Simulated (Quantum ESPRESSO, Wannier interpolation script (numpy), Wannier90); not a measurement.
# Strain and the Hall conductivities of CoO, part 2 of 2

How sensitive is the Hall response of CoO to the lattice?

Quantum ESPRESSO and Wannier90; PBE, plane waves, spinors with spin–orbit coupling; Wannier interpolation.

So far. Step 6 (Sums over the zone): On the meshes from coarse to fine the spin Hall component z:xy at 200 K reads -472, -472 and -473 (hbar/e) S/cm. The last step changes it by under 1 %, so at the Fermi energy the sum has settled for this model. Step 7 (Self-consistent run, Quantum ESPRESSO): The run ends ferromagnetic, in the typed pattern.

## Step 8: Wannier90

Level of this step: PBE plane-wave DFT on spinors with spin-orbit coupling, PseudoDojo norm-conserving fully relativistic potentials; Wannier functions (Wannier90).

Wannier90 is run for this member, with no localisation steps.

Input file w.win:

```
num_wann = 20
num_bands = 32
exclude_bands = 1-8
dis_win_max = 35.53
dis_froz_max = 15.51
dis_num_iter = 100
dis_conv_tol = 1e-7
dis_mix_ratio = 0.8
num_iter = 0
conv_tol = 1e-6
conv_window = 4
num_print_cycles = 50
guiding_centres = true
spinors = true
spn_formatted = true
write_u_matrices = true
begin projections
f=0.000000,0.000000,0.000000:s;d
f=0.500000,0.500000,0.500000:s;p
end projections
begin unit_cell_cart
ang
 0.00000000 2.11049949 2.17413000
 2.11049949 0.00000000 2.17413000
 2.11049949 2.11049949 0.00000000
end unit_cell_cart
begin atoms_frac
Co 0.00000000 0.00000000 0.00000000
O 0.50000000 0.50000000 0.50000000
end atoms_frac
mp_grid = 6 6 6
begin kpoints
 0.0000000000 0.0000000000 0.0000000000
 0.0000000000 0.0000000000 0.1666666667
 0.0000000000 0.0000000000 0.3333333333
 ... (the rest of the uniform mesh)
end kpoints
```

On the command line:

```
$ OMP_NUM_THREADS=1 mpirun -n 4 wannier90.x w > wannier90.out
```

Output:

```text
[excerpt: banners, tables of k-points and intermediate centres left out]
                                    SYSTEM
                                    ------
                              Lattice Vectors (Ang)
                    a_1     0.000000   2.110499   2.174130
                    a_2     2.110499   0.000000   2.174130
                    a_3     2.110499   2.110499   0.000000
                   Unit Cell Volume:      19.36805  (Ang^3)
                        Reciprocal-Space Vectors (Ang^-1)
                    b_1    -1.488554   1.488554   1.444988
[...]
 All done: wannier90 exiting
```

Numbers from this step:

```yaml
gauge_invariant_spread: 11.65 Å²
diagonal_spread: 2.95e-6 Å²
off_diagonal_spread: 3.005 Å²
total_spread: 14.66 Å²
```

Interpolated by postw90 (geninterp) along a path through the zone, the model misses the run's bands near the Fermi energy by 7 meV r.m.s. (44 meV at most).

## Step 9: Interpolation on dense meshes

The same sums are made on Wannier90's model.

Input file berry.in:

```
seed = w
model = wannier90
reduce_mesh = true
fermi_energy = 14.14309
temperature = 200
threads = 4
electrons = 15
moments = -0.000 -0.000 2.503  -0.000 -0.000 0.337
meshes = 42 42 42  84 84 84  126 126 126
outer_window = -6.29 35.53
frozen_window = -6.29 15.51
broadening = 0.1
plane = -0.5 -0.5 -0.0  1 0 0  0 1 0
plane_points = 61
node_window = 0.2
node_mesh = 14
```

On the command line:

```
$ python berry.py berry.in
```

Output:

```text
Wannier interpolation of Berry-phase quantities

 bands 32, functions 20, k-points 216 (6 6 6), neighbours 10
 states in the outer window: 26 to 31; frozen: 16 to 19
 subspace: Omega_I = 11.6529 A^2 [...]; least singular value of the projections 3.53e-01; [...]; share on the trial orbitals 0.9917
 total spread 14.6581 A^2
   n      centre (A)                     spread (A^2)
   1    0.0000    0.0000    0.0000     1.9123
   2    0.0000    0.0000    0.0000     1.9664
   3    0.0000    0.0000    0.0000     0.4458
   4    0.0000    0.0000    0.0000     0.4835
   5    0.0000    0.0000    0.0000     0.4895
   6    0.0000    0.0000    0.0000     0.5455
[...]
sums are averaged over 16 operations of the point group (8 with time reversal)
 Fermi level of the model for 15 electrons at 200 K: 14.1454 eV (+2 meV from the typed one)
 model ready after 7 s

 anomalous Hall conductivity at the Fermi level (S/cm)
   mesh            T = 0: yz          zx          xy    |  T: yz          zx          xy       seconds   points summed
   42   42   42          0.0         0.0     -1181.3  |         0.0         0.0     -1015.0      13.8     74088
   84   84   84          0.0         0.0     -1177.8  |         0.0         0.0     -1015.1       9.9     52704
  126  126  126          0.0         0.0     -1182.1  |         0.0         0.0     -1015.1      29.5    156816
 mesh 42 42 42: spin Hall z:xy x:yz y:zx    -529.3     -19.9      55.7; orbital    -759.9   -1161.0   -1145.9; Nernst   0.000   0.000   0.680
 mesh 84 84 84: spin Hall z:xy x:yz y:zx    -529.5     -20.0      55.6; orbital    -760.6   -1161.6   -1145.9; Nernst   0.000   0.000   0.677
 mesh 126 126 126: spin Hall z:xy x:yz y:zx    -529.3     -20.0      55.6; orbital    -759.8   -1161.2   -1146.1; Nernst   0.000   0.000   0.666
 largest part removed by the averaging on the shifted mesh 42 42 42 (noise of model and mesh): ahc 0, shc 0, ohc 2

 at the Fermi level, T = 200 K: states below 15.000, density of states 3.600 /eV a cell
 anomalous Nernst conductivity yz zx xy (A/(m K)):     0.000     0.000     0.666
 plasma energies xx yy zz (eV):    2.411    2.411    2.186
 spin moment of the model (muB):    0.000    0.000    2.980
 orbital moment about the atoms (muB):   0.0000   0.0000   0.1899
 spin Hall conductivity ((hbar/e) S/cm); rows current, columns field
   x         0.0        0.0        0.0
             0.0        0.0      -20.0
             0.0      -55.6        0.0
   y         0.0        0.0       20.0
             0.0        0.0        0.0
            55.6        0.0        0.0
   z         0.0     -529.3        0.0
           529.3        0.0        0.0
             0.0        0.0        0.0
 orbital (atom-centred) Hall conductivity ((hbar/e) S/cm); rows current, columns field
   x         0.0        0.0        0.0
             0.0        0.0    -1161.2
             0.0     1146.1        0.0
   y         0.0        0.0     1161.2
             0.0        0.0        0.0
         -1146.1        0.0        0.0
   z         0.0     -759.8        0.0
           759.8        0.0        0.0
             0.0        0.0        0.0
[...]
curvature map on 61 x 61 points: largest |Omega| x y z (A^2)       15.7       15.7       15.8

 touching points of neighbouring bands within 0.2 eV: 40 found (3 s; the search isn't exhaustive)
    k (fractional)              lower band  E-EF (eV)  Chern number
   0.0088  -0.2875  -0.2787       15       0.117 line or unresolved
  -0.2874   0.0088  -0.2787       15       0.117 line or unresolved
   0.2936   0.0144   0.3080       15       0.126 line or unresolved
   0.0144   0.2936   0.3080       15       0.126 line or unresolved
  -0.1366  -0.4878   0.3756       15       0.097 line or unresolved
  -0.4878  -0.1366   0.3756       15       0.097 line or unresolved
   0.0882  -0.3601  -0.2719       15       0.152 line or unresolved
  -0.3601   0.0882  -0.2719       15       0.152 line or unresolved
  -0.0647  -0.3438  -0.4086       15       0.154 line or unresolved
  -0.3438  -0.0647  -0.4086       15       0.154 line or unresolved
   0.0098   0.0098   0.0021       17       0.027 line or unresolved
  -0.1338  -0.2015  -0.3353       15      -0.157 line or unresolved
  -0.2015  -0.1338  -0.3353       15      -0.157 line or unresolved
   0.2289  -0.1449   0.0840       15      -0.051 line or unresolved
  -0.1449   0.2289   0.0840       15      -0.051 line or unresolved
   0.0898   0.3615   0.4513       15       0.151 line or unresolved
   0.3615   0.0898   0.4513       15       0.151 line or unresolved
  -0.0129  -0.0129  -0.0069       17       0.029 line or unresolved
   0.3006  -0.0198   0.2808       15       0.134 line or unresolved
  -0.0198   0.3006   0.2809       15       0.134 line or unresolved
   0.1476   0.2340   0.3816       15      -0.034 line or unresolved
   0.2340   0.1476   0.3816       15      -0.034 line or unresolved
  -0.1269   0.4330   0.3061       15       0.116 line or unresolved
   0.4330  -0.1269   0.3061       15       0.116 line or unresolved
  -0.1936   0.1311  -0.0626       15      -0.190 line or unresolved
   0.1311  -0.1936  -0.0626       15      -0.190 line or unresolved
   0.1351  -0.4729  -0.3378       15       0.100 line or unresolved
  -0.4729   0.1351  -0.3378       15       0.100 line or unresolved
   0.4540  -0.1375  -0.0852       14      -0.151 line or unresolved
  -0.1375   0.4540  -0.0852       14      -0.151 line or unresolved
  -0.4247  -0.1245   0.4507       15       0.121 line or unresolved
  -0.1245  -0.4248   0.4507       15       0.121 line or unresolved
   0.4540  -0.4608  -0.4085       14      -0.151 line or unresolved
  -0.4608   0.4540  -0.4085       14      -0.151 line or unresolved
   0.1541  -0.2439  -0.0898       15      -0.003 line or unresolved
  -0.2439   0.1541  -0.0898       15      -0.003 line or unresolved
   0.0523   0.4608  -0.0852       14      -0.151 line or unresolved
   0.4608   0.0523  -0.0852       14      -0.151 line or unresolved
  -0.1613  -0.2513  -0.4126       15       0.019 line or unresolved
  -0.2513  -0.1613  -0.4126       15       0.019 line or unresolved

 done after 65 s
```

Wall time 65 s (4 threads); peak memory 0.34 GiB.

The model follows the run's bands within 1.37 eV of the Fermi energy to 7 meV r.m.s. and 44 meV at worst, inside the 50 and 400 meV that were set as limits.

On the meshes from coarse to fine the Hall conductivity along the spin axis at 200 K reads -1015, -1015 and -1015 S/cm. The last step changes it by under 1 %, so at the Fermi energy the sum has settled for this model.

On the meshes from coarse to fine the spin Hall component z:xy at 200 K reads -529, -530 and -529 (hbar/e) S/cm. The last step changes it by under 1 %, so at the Fermi energy the sum has settled for this model.

## Step 10: The other members

The remaining members follow the same steps, on meshes that follow the cell. Their meshes and the values on the three meshes of the zone sum are listed; a run whose values don't stand shows the reason.

| run | SCF mesh | Wannier mesh | finest sum | net moment (μB) | Hall value where the run is magnetic, else spin Hall, on the three meshes |
| --- | --- | --- | --- | --- | --- |
| volume strain +0.030 | 8×8×8 | 6×6×6 | 126×126×126 | 2.99 | -941, -941, -940 |
| axial strain -0.040 | 8×8×8 | 6×6×6 | 126×126×126 | 2.93 | -120, -111, -119 |
| volume strain -0.060 | 9×9×9 | 6×6×6 | 132×132×132 | 2.86 | -775, -774, -774 |

## Step 11: The runs together

| run | Hall conductivity along the spin axis (S/cm) | spin Hall conductivity ((hbar/e) S/cm) | miss along the path near the Fermi energy, r.m.s. (eV) |
| --- | --- | --- | --- |
| unstrained | -942 | -473 | 0.0075 |
| axial strain +0.020 | -1015 | -529 | 0.007 |
| volume strain +0.030 | -940 | -470 | 0.0074 |
| axial strain -0.040 | -119 | -77 | 0.007 |
| volume strain -0.060 | -774 | -482 | 0.0055 |

The runs together. Anomalous Hall conductivity against shift of the Fermi energy, zero at the neutral filling:

| shift of the Fermi energy (eV) | unstrained (S/cm) | axial strain +0.020 (S/cm) | volume strain +0.030 (S/cm) | axial strain -0.040 (S/cm) | volume strain -0.060 (S/cm) |
| --- | --- | --- | --- | --- | --- |
| -1.4 | 18.6 | 24.2 | 13.3 | -30.3 | -4.00 |
| -1.2 | -2.20 | -10.7 | 2.00 | -10.1 | 81.3 |
| -1.0 | 70.1 | 57.3 | 66.4 | 57.9 | 62.2 |
| -0.8 | -34.5 | -57.7 | -22.6 | -22.3 | 55.5 |
| -0.6 | -24.7 | -89 | -49.5 | -12.6 | 128 |
| -0.4 | 75.7 | -85.7 | 80.2 | 63.4 | 103 |
| -0.2 | -83.2 | -202 | -136 | 76.5 | 44.7 |
| 0.0 | -942 | -1015 | -940 | -119 | -774 |
| 0.2 | -52.8 | -56.2 | -31.9 | -345 | -73.3 |
| 0.4 | 27.3 | 18.9 | 26.5 | 8.6 | 28.3 |
| 0.6 | 38.0 | 31.1 | 39.7 | 19.9 | 36.9 |
| 0.8 | 50.1 | 43.2 | 53.7 | 37.6 | 51 |
| 1.0 | 79.6 | 55.6 | 92.7 | 136 | 61 |
| 1.2 | 59.6 | 63.9 | 56.2 | 46.3 | 104 |
| 1.4 | 32.8 | 31.7 | 15.8 | 23.1 | 35.7 |

## Step 12: Results

| Item | Value |
| --- | --- |
| Hall conductivity along the spin axis, unstrained | -942 S/cm |
| Hall conductivity along the spin axis, axial strain +0.020 | -1015 S/cm |
| Hall conductivity along the spin axis, volume strain +0.030 | -940 S/cm |
| Hall conductivity along the spin axis, axial strain -0.040 | -119 S/cm |
| Hall conductivity along the spin axis, volume strain -0.060 | -774 S/cm |

In words: The Hall conductivity along the spin axis spans 88 % of its largest size. Atoms moved with the cell and were not relaxed. The net moments of the self-consistent runs, an atom, are 1.49 μB (unstrained), 1.48 μB (axial strain +0.020), 1.50 μB (volume strain +0.030), 1.47 μB (axial strain -0.040) and 1.43 μB (volume strain -0.060). The last mesh step of the sums reaches 8.1 S/cm, and differences under that aren't resolved. Axial strain changes the main axis by the stated share at fixed volume. Only the intrinsic part is computed; wherever there are carriers, scattering adds side-jump and skew parts of either sign. The typed magnetic state was kept; it was not shown to be the lowest, and a real sample may order otherwise. Without a Hubbard U, semilocal functionals describe the d shells of such compounds poorly.

[Logs and program files are shortened in this print: banners, set-up blocks, solver, clock and traceback lines can be left out without a mark of their own.]

[Logs are printed without paths, hosts, clocks, repeated set-up lines and the standing remarks that a program may print on its own settings, such as how far it seeks lower states.]

[Hosts, paths, dates, database ids (printed as entryN), source tags and the programs' standing remarks are cut or masked in the printed files.]

[Where a cell is said to come from a database of computed structures, the database is the Materials Project.]

[Lattice constants of own cells that a recipe calls measured were typed without a cited source.]

[This study's Quantum ESPRESSO runs used version 7.5.]
